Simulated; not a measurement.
# Calculated records

```xyz
4
Lattice="4.069 0.000 0.000 0.000 4.069 0.000 0.000 0.000 4.069" Properties=species:S:1:pos:R:3 pbc="T T T" subject="YPt3: unfolded bands" method="DFT, r2SCAN, plane-wave PAW, default files, scalar-relativistic" program="unnamed code" settings="cutoff 500 eV, 8×8×8 k-mesh, Fermi-Dirac occupations, smearing width 0.05 eV, photon energies (21.2, 150, 400, 1486.7, 5950) eV, gaussian fwhm 0.6 eV, lorentzian fwhm at zero 0.2 eV, sample temperature 77 K, light unpolarised, analyser angle 54.7 deg from the beam (unpolarised) or the polarisation (linear), emission gaussian fwhm 0.2 eV, DOS k mesh 12×12×12, DOS method tetrahedron, spectral half width 0.08 eV, supercell matrix ([-1, 1, 1], [1, -1, 1], [1, 1, -1]), primitive lattice ([0.0, 2.0345, 2.0345], [2.0345, 0.0, 2.0345], [2.0345, 2.0345, 0.0]) Å, paw" cost="1 run, 8.6 s in all on 4 threads of Intel Xeon Platinum 8375C at 2.90GHz (Ice Lake), shared host (the runs of this entry)" notes="Spin–orbit coupling is left out, which matters for the heavy atoms here." least_gap_of_the_main_run_on_its_meshes_and_path="under 0.05 eV or none" weight_of_the_stored_levels_near_the_edges_6_ev_each_way_at_most_held_by_levels_of_under_half_a_state="42 %, in 9.9 levels a point" strongest_listed_peak_within_13_ev_of_the_zero_at_1486p7_ev="2.5 eV binding, mostly Pt 5d" strongest_listed_peak_within_13_ev_of_the_zero_at_21p2_ev="2.5 eV binding, mostly Pt 5d" pt_5d_centre_of_the_filled_part="-3.16 eV (9.0 states an atom)"
Pt    2.034    2.034    0.000
Pt    2.034    0.000    2.034
Pt    0.000    2.034    2.034
Y     0.000    0.000    0.000
```

[Logs are printed without paths, hosts, clocks, repeated set-up lines and the standing remarks that a program may print on its own settings, such as how far it seeks lower states.]

[Hosts, paths, dates, database ids (printed as entryN), source tags and the programs' standing remarks are cut or masked in the printed files.]

[Maps of the electrostatic potential energy from the program leave out the sawtooth potential of an applied field or a dipole correction, so their vacuum need not be flat; work functions include it.]
